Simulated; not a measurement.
# The hydrogen on a lattice site H_S in MgS (Fm-3m) at charge +2, part 2 of 2

Aim: the structure, spin and electronic states of H_S in MgS (Fm-3m) with charge +2. The model is a cell of 54 host atoms with 1 S taken out and 1 H put in.

Plane-wave PAW DFT, PBEsol and r2SCAN; relaxation and single points of a defect supercell at fixed charge in a uniform background.

So far: Set-up; Relaxing the atoms, PBEsol.

## (3) Levels and charges at this geometry

Level of this step: plane-wave PAW DFT, PBEsol; single point of a charged defect supercell on the structure relaxed with PBEsol.

Defect states can disperse in a cell of this size, so the energy is taken again at a 2×2×2 shifted mesh, on the relaxed structure. This run also reports how far each state near the gap is spread, and the spin density at the nuclei.

The sampling is now a 2×2×2 shifted mesh.

qp2_M1.point/input.yaml

```yaml
crystal:
  checkpoint: "../qp2_M1.relax.run"
  host: checkpoint
total_charge: 2
basis:
  ecutwfc: 420
  xc_grid: 2
hamiltonian:
  xc: pbesol
kpoints:
  mp_grid: { grid: [2, 2, 2], shift: [0.5, 0.5, 0.5] }
magnetization:
  spin_polarized: true
  initial_magnetization: 1
  spin_locking: { lock_magnetization: hard }
scf:
  occupations: { method: fermi_dirac, width: 0.01 }
  max_iter: 100
output:
  forces: true
  eigenvalues: true
  charged_corrections:
    epsilon: 5.53
    static_epsilon: 14.81
    defect_position: [0.5, 0.5, 0.5]
  eigenstates: { localisation: true }
  populations: true
  efg: {}
checkpoint:
  read: "../qp2_M1.relax.run"
  write: "../qp2_M1.point.run"
  compress: false
  write_wavefunctions: false
  write_every: 100000
```

On the command line:

```sh
> dft run input.yaml --threads 4 --pin off --max-ram 7536MiB --backend cpu --events-out ev --progress --plain --runs-dir out
```

Numbers of over 12 decimals in the logs are rounded to 6 here.

What it wrote:

```text
[...]
crystal.checkpoint: the structure is that of <dir>, a `relax` run, at its step 6: its result, under pbesol at a charge of 2 e; 54 atoms read, 0 with a starting moment; crystal.structure_sha256 for this input is
[...]
Crystal: 54 atoms, lattice volume = 939.229 Å³
Basis set: ecut = 420 eV, 18197 PW (Γ), exchange–correlation on 150×150×150 points (8 copies of the dense FFT grid, shifted against one another)
Bands: 267, of which v1, the nominal top of the filled ones, is band 213 counted from 1 (212 counted from 0)
Symmetry: 1 space group operations
[...]
k-points: 4 of 8 (time reversal used)
[...]
Stability of the state it starts from, as read at its close in the collinear treatment: not read negative (Ritz values of 1 − χ₀K, real part plus size of imaginary part, from 1.0 to 1.2, by its mixing steps under no symmetry); [...]
Starting moments: Σ|m| = 1 μB on 54 of 54 sites; this step starts from the density that it was given
[...]
SCF iter   8: F=-74739.516662 eV  HF=-74739.516662 eV  |F-HF|=3.70e-9  |Δ(HF+E_count)|=   1.02e-8  Δρ=3.31e-7 (↑2.59e-7 ↓3.31e-7)  dr2=6.22e-9  dr2_m=1.19e-10  M=1.000 μB ∫|m|=1.053 μB  ethr=2.20e-11  ⟨swp⟩=3.0  Hψ=4695  notcnv=0
SCF 1 converged in 8 iterations: F = -74739.516662 eV  dr2 = 6.22e-9
[...]
SCF converged after 8 iterations
[...]
Magnetization: 1.0000 μB (213.0000 up, 212.0000 down)
Absolute magnetization: 1.0519 μB (∫|ρ↑−ρ↓|, with the PAW one-centre terms)
[...]
Per-site moments (μB) at R_I (Å): [(0.000618292, 1.059791), (0.027569, 1.064207), (0.000409448, 1.069283), [... 51 left out ...]
Free energy (F): -74739.516662 eV
[...]
Internal energy: -74739.512063 eV  (E = F + TS)
E sigma→0 (E₀):  -74739.514362 eV
Entropy (-TS):   -0.004599 eV (-0.085 meV/atom)
Fermi energy:    6.134173 (↑ 7.768547, ↓ 6.107951) eV
[...]
--- Forces (eV/Å), atoms counted from 1 ---
  atom   1  Mg     0.00244626     0.00092852    -0.00105047
  atom   2  S      0.01059470     0.00188372    -0.01580616
  [... 23 atoms left out ...]
  atom  26  S      0.01009332     0.01468704     0.00128397
  [... 1 atom left out ...]
  atom  28  H     -0.00147161    -0.00537122    -0.00120649
  atom  29  Mg    -0.01046296     0.00994508     0.02688459
  atom  30  S     -0.00979662    -0.01032946    -0.00004661
  [... 2 atoms left out ...]
  atom  33  Mg    -0.04670889     0.00215813     0.01527880
  atom  34  S     -0.00309654    -0.00862563    -0.01574805
  atom  35  Mg     0.01377435     0.04188957    -0.00261152
  [... 9 atoms left out ...]
  atom  45  Mg    -0.01506224    -0.04085913     0.00032540
  [... 1 atom left out ...]
  atom  47  Mg     0.04500420     0.00503579    -0.01948004
  [... 3 atoms left out ...]
  atom  51  Mg     0.01059349    -0.00972306    -0.02507040
  [... 3 atoms left out ...]
  max |Σ_I F_I| component: 2.37e-6 eV/Å
--- PAW observables at the nuclei: V_zz in 10²¹ V/m², potentials from the cell's mean, atoms counted from 1 ---
  [... 50 lines on atoms farther from the defect left out ...]
  atom  26  S  V_zz =    -1.117629   η = 0.8864   by run symmetry: allowed
            electrostatic potential = -1633.049968 V   contact ρ = 19697.349577 e/Å³   contact ρ_s (e/Å³): all electrons +0.013612, valence +0.025350
  [... 2 lines on atoms farther from the defect left out ...]
  atom  28  H  V_zz =    -0.009300   η = 0.6741   by run symmetry: allowed
[...]
atom  29  Mg V_zz =    +1.081692   η = 0.0231   by run symmetry: allowed
[...]
atom  30  S  V_zz =    -1.149364   η = 0.8774   by run symmetry: allowed
[...]
atom  33  Mg V_zz =    +1.076207   η = 0.0425   by run symmetry: allowed
[...]
atom  34  S  V_zz =    +1.081654   η = 0.9705   by run symmetry: allowed
[...]
atom  35  Mg V_zz =    +1.112240   η = 0.0356   by run symmetry: allowed
[...]
atom  45  Mg V_zz =    +1.102996   η = 0.0261   by run symmetry: allowed
[...]
atom  47  Mg V_zz =    +1.122308   η = 0.0421   by run symmetry: allowed
[...]
atom  51  Mg V_zz =    +1.093804   η = 0.0156   by run symmetry: allowed
[...]
--- Charged-cell corrections in eV (Makov–Payne, q = +2.000 e, ε = 5.530 of the electrons, 14.810 with the ions) ---
[...]
E_corr1          = +1.535934  (monopole, q²α_M/2εL)
  F Makov-Payne    = n/a  (the rows are of the electrons' constant alone; dft place-levels tells what screens the charge)
[...]
--- Band table (eV; the first three rows and the last of 8) ---
[...]
[... further k-points left out ...]
--- Löwdin populations: 54 sites ---
  site symbol       q [e]    m [muB]
     0     Mg      8.5507    -0.0015
     1      S      7.2468     0.0371
  [... 23 atoms left out ...]
    25      S      7.2399     0.0399
  [... 1 atom left out ...]
    27      H      1.6180    -0.0003
    28     Mg      8.5666    -0.0008
    29      S      7.2399     0.0391
  [... 2 atoms left out ...]
    32     Mg      8.5678    -0.0008
    33      S      7.2427     0.0355
    34     Mg      8.5677    -0.0008
  [... 9 atoms left out ...]
    44     Mg      8.5679    -0.0008
  [... 1 atom left out ...]
    46     Mg      8.5671    -0.0008
  [... 3 atoms left out ...]
    50     Mg      8.5665    -0.0008
  [... 3 atoms left out ...]
  spilling = 0.009366 (of n_electrons = 425.000000)
```

Elapsed: 2.3 min, on 4 threads of Arm Neoverse V2, shared host; peak memory 4.9 GiB; 8.9 min of CPU time.

Under PBEsol at a 2×2×2 shifted mesh the largest force component on this structure is 0.05 eV/Å.

States next to the filling edge at the first k-point, on the run's own zero (eigenstates.tsv). The participation number counts the atoms that a state is spread over, of 54; bands count from 0.

| spin | band | energy (eV) | occupation | participation | largest share on | share |
| --- | --- | --- | --- | --- | --- | --- |
| down | 205 | 5.771 | 1.00 | 33.4 | S2 | 0.05 |
| down | 206 | 5.793 | 1.00 | 23.3 | S52 | 0.09 |
| down | 207 | 5.795 | 1.00 | 22.7 | S36 | 0.09 |
| down | 208 | 5.826 | 1.00 | 29.3 | S24 | 0.05 |
| down | 209 | 5.928 | 1.00 | 30.8 | S30 | 0.05 |
| down | 210 | 5.931 | 1.00 | 30.6 | S18 | 0.04 |
| down | 211 | 6.194 | 0.00 | 28.8 | S14 | 0.05 |
| down | 212 | 6.208 | 0.00 | 27.8 | S14 | 0.05 |
| down | 213 | 9.762 | 0.00 | 32.9 | H28 | 0.08 |
| down | 214 | 9.960 | 0.00 | 38.6 | Mg17 | 0.04 |
| down | 215 | 9.962 | 0.00 | 39.1 | Mg5 | 0.05 |
| up | 207 | 5.754 | 1.00 | 31.1 | S36 | 0.06 |
| up | 208 | 5.785 | 1.00 | 29.4 | S24 | 0.05 |
| up | 209 | 5.887 | 1.00 | 30.5 | S24 | 0.05 |
| up | 210 | 5.887 | 1.00 | 30.6 | S30 | 0.05 |
| up | 211 | 6.149 | 1.00 | 29.1 | S14 | 0.05 |
| up | 212 | 6.158 | 1.00 | 28.2 | S14 | 0.05 |
| up | 213 | 9.755 | 0.00 | 33.0 | H28 | 0.08 |
| up | 214 | 9.951 | 0.00 | 38.7 | Mg17 | 0.04 |
| up | 215 | 9.953 | 0.00 | 39.1 | Mg5 | 0.05 |
| up | 216 | 10.088 | 0.00 | 35.0 | Mg27 | 0.06 |
| up | 217 | 10.237 | 0.00 | 40.7 | Mg31 | 0.04 |

Löwdin populations of the atoms near the centre, and their excess over far atoms of the same element, which can also hold differences between inequivalent host sites (the log counts sites from 0):

| atom | distance from the centre (Å) | electrons | excess |
| --- | --- | --- | --- |
| H28 | 0.03 | 1.618 | - |
| Mg33 | 2.62 | 8.568 | 0.013 |
| Mg45 | 2.62 | 8.568 | 0.013 |
| Mg35 | 2.62 | 8.568 | 0.013 |
| Mg47 | 2.65 | 8.567 | 0.012 |
| Mg29 | 2.66 | 8.567 | 0.012 |
| Mg51 | 2.67 | 8.566 | 0.012 |
| S30 | 3.62 | 7.240 | -0.003 |

The largest moments in the atoms' spheres: S14 0.04, S38 0.04, S18 0.04, S6 0.04, S42 0.04, S50 0.04 μB.

Isotropic hyperfine couplings from the contact spin densities (Fermi contact term with core polarisation, no dipolar part), the largest:

| atom | isotope | distance from the centre (Å) | contact spin density (e/Å³) | A (MHz) |
| --- | --- | --- | --- | --- |
| S14 | 33S | 5.18 | 0.0217 | 1.1 |
| S38 | 33S | 5.19 | 0.0217 | 1.1 |
| S6 | 33S | 5.20 | 0.0215 | 1.1 |
| S18 | 33S | 5.18 | 0.0213 | 1.1 |
| S50 | 33S | 5.21 | 0.0210 | 1.1 |
| S42 | 33S | 5.20 | 0.0210 | 1.1 |
| Mg1 | 25Mg | 7.76 | -0.0241 | 1.0 |
| Mg31 | 25Mg | 5.79 | -0.0211 | 0.9 |
| Mg43 | 25Mg | 5.79 | -0.0210 | 0.9 |
| S36 | 33S | 6.34 | 0.0163 | 0.8 |

## (4) Single point, r2SCAN

r2SCAN on the same structure is run to see how far the result rests on the functional, though not on the errors that semilocal functionals share.

qp2_M1.r2scan/input.yaml, as its differences from qp2_M1.point/input.yaml of step 3:

```diff
@@ -5,6 +5,6 @@
 basis:
-  ecutwfc: 420
+  ecutwfc: 500
   xc_grid: 2
 hamiltonian:
-  xc: pbesol
+  xc: r2scan
 kpoints:
@@ -25,8 +25,4 @@
     defect_position: [0.5, 0.5, 0.5]
-  eigenstates: { localisation: true }
-  populations: true
-  efg: {}
 checkpoint:
-  read: "../qp2_M1.relax.run"
-  write: "../qp2_M1.point.run"
+  write: "../qp2_M1.r2scan.run"
   compress: false
```

What it wrote:

```text
[...]
Warning: This run holds its total moment fixed (magnetization.spin_locking.lock_magnetization: hard) and mixes its density by anderson or broyden (scf.mixing.algorithm, typed or taken by auto). [...]
[...]
Crystal: 54 atoms, lattice volume = 939.229 Å³
Basis set: ecut = 500 eV, 23829 PW (Γ), exchange–correlation on 162×162×162 points (8 copies of the dense FFT grid, shifted against one another)
Bands: 267, of which v1, the nominal top of the filled ones, is band 213 counted from 1 (212 counted from 0)
Symmetry: 1 space group operations
[...]
k-points: 4 of 8 (time reversal used)
[...]
Starting moments: Σ|m| = 1 μB on 54 of 54 sites
[...]
atom   2  S      0.01361806     0.00375336    -0.01453033
  [... 23 atoms left out ...]
  atom  26  S      0.02111117     0.02685189     0.00198937
  [... 1 atom left out ...]
  atom  28  H     -0.00187480    -0.00691908    -0.00154373
  atom  29  Mg    -0.01134378     0.00923728    -0.01815985
  atom  30  S     -0.02213356    -0.02198185    -0.00112581
  [... 2 atoms left out ...]
  atom  33  Mg    -0.04744625    -0.03899973     0.01462084
  atom  34  S     -0.01400148    -0.01006916    -0.02786979
  atom  35  Mg     0.05828992     0.04235696    -0.00190057
  [... 9 atoms left out ...]
  atom  45  Mg    -0.05837215    -0.04126537    -0.00001018
  [... 1 atom left out ...]
  atom  47  Mg     0.04527154     0.05342641    -0.01841204
  [... 3 atoms left out ...]
  atom  51  Mg     0.01064297    -0.00866713     0.01968255
  [... 3 atoms left out ...]
  max |Σ_I F_I| component: 1.70e-2 eV/Å
[...]
E_corr1          = +1.535934  (monopole, q²α_M/2εL)
[...]
--- Band table (eV; the first three rows and the last of 8) ---
[...]
[... further k-points left out ...]
[key lines of the parts left out:]
SCF converged after 14 iterations
Magnetization: 1.0000 μB (213.0000 up, 212.0000 down)
Free energy (F): -75681.265591 eV
Fermi energy:    5.956587 (↑ 7.963888, ↓ 5.937311) eV
```

Wall time 4.1 min (4 threads); peak memory 6.5 GiB.

Under r2SCAN at a 2×2×2 shifted mesh the largest force component on this structure is 0.06 eV/Å.

The largest moments in the atoms' spheres: S14 0.04, S38 0.04, S18 0.04, S6 0.04, S42 0.04, S50 0.04 μB.

From the caveats of place-levels on the PBEsol run of this state at a 2×2×2 shifted mesh, each cut to its opening words:

- charge +2 (1 μB): it parts from the run at its places by a charge that spreads by about 4.3 Å along one vector (1.6 Å or more is wide), by its potential at epsilon 5.53, taken [...]
- charge +2 (1 μB): a band-filling correction moves a carrier to the host's band edge, which changes its energy by -0.442 eV
- charge +2 (1 μB): its alignment with the host at atomic sites is doubtful: the cell is too small to show whether the defect's potential has decayed: take a larger one
- charge +2 (1 μB): its moments are held at its close (magnetization.spin_locking), by a field of 0.025 eV a Bohr magneton, and its energy and levels are of the state that this [...]

## (5) Results

```yaml
charge: +2
total_moment: 1.00 μB, locked in the input
energy_gained_in_the_first_finished_relaxation_of_this_state_as_set_up: 0.39 eV, from the randomly displaced start
largest_displacement_from_the_ideal_sites_pbesol: 0.07 Å
neighbours_of_h28_pbesol: Mg 2.60, Mg 2.61, Mg 2.63, Mg 2.65, Mg 2.67, Mg 2.68 Å
move_of_h28_off_its_site: 0.03 Å
states_at_the_filling_edge: filled in part
largest_moment_in_an_atom_s_sphere: 0.04 μB on S14; 5 others come within a tenth of that
largest_moment_in_an_atom_s_sphere: 0.04 μB on S14; 5 others come within a tenth of that
```

At charge +2 the cell relaxes by 0.39 eV from its start (a figure that depends in part on that start) in its first finished relaxation; after the last one (PBEsol) atoms stand up to 0.07 Å from the ideal sites. place-levels (PBEsol) holds charge +2 at 1 μB, and puts (+2/+1) at 0.00 eV (with band filling) above the valence top, with a gap of 2.73 eV. The energy fell by 0.392 eV from the randomly displaced start; against the sites as typed, Mg51 ends farthest off, by 0.07 Å, once the mean shift is taken out. Against a neutral run at the same places, place-levels reads the difference in charge as wide (4.30 Å where it is widest against the cell, wide from 1.55 Å); the carrier so read can be that of either run. Under PBEsol at a 2×2×2 shifted mesh, some levels at the filling edge are filled in part, under a smearing of 0.01 eV. Under PBEsol at a 2×2×2 shifted mesh, the place-levels run that reads this state adds a band-filling term of -0.44 eV, which it does where it finds carriers beyond a band edge of the host. Under PBEsol the spin or a carrier reads as spread out; as far as it is, those hyperfine couplings shrink as the cell grows and aren't those of a centre alone. Under r2SCAN at a 2×2×2 shifted mesh, the place-levels run that reads this state adds a band-filling term of -0.45 eV, which it does where it finds carriers beyond a band edge of the host. What this leaves open: PBEsol makes the gap too small and tends to spread out bound carriers.

[Logs are printed without paths, hosts, clocks, repeated set-up lines and the standing remarks that a program may print on its own settings, such as how far it seeks lower states.]

[Hosts, paths, dates, database ids (printed as entryN), source tags and the programs' standing remarks are cut or masked in the printed files.]

[A defect's name tells the site on which it was built; relaxed atoms can leave that site.]

[For some hosts the program warned that the k-mesh of the response run may be too coarse for force constants and the static dielectric constant; such warnings are not shown here.]
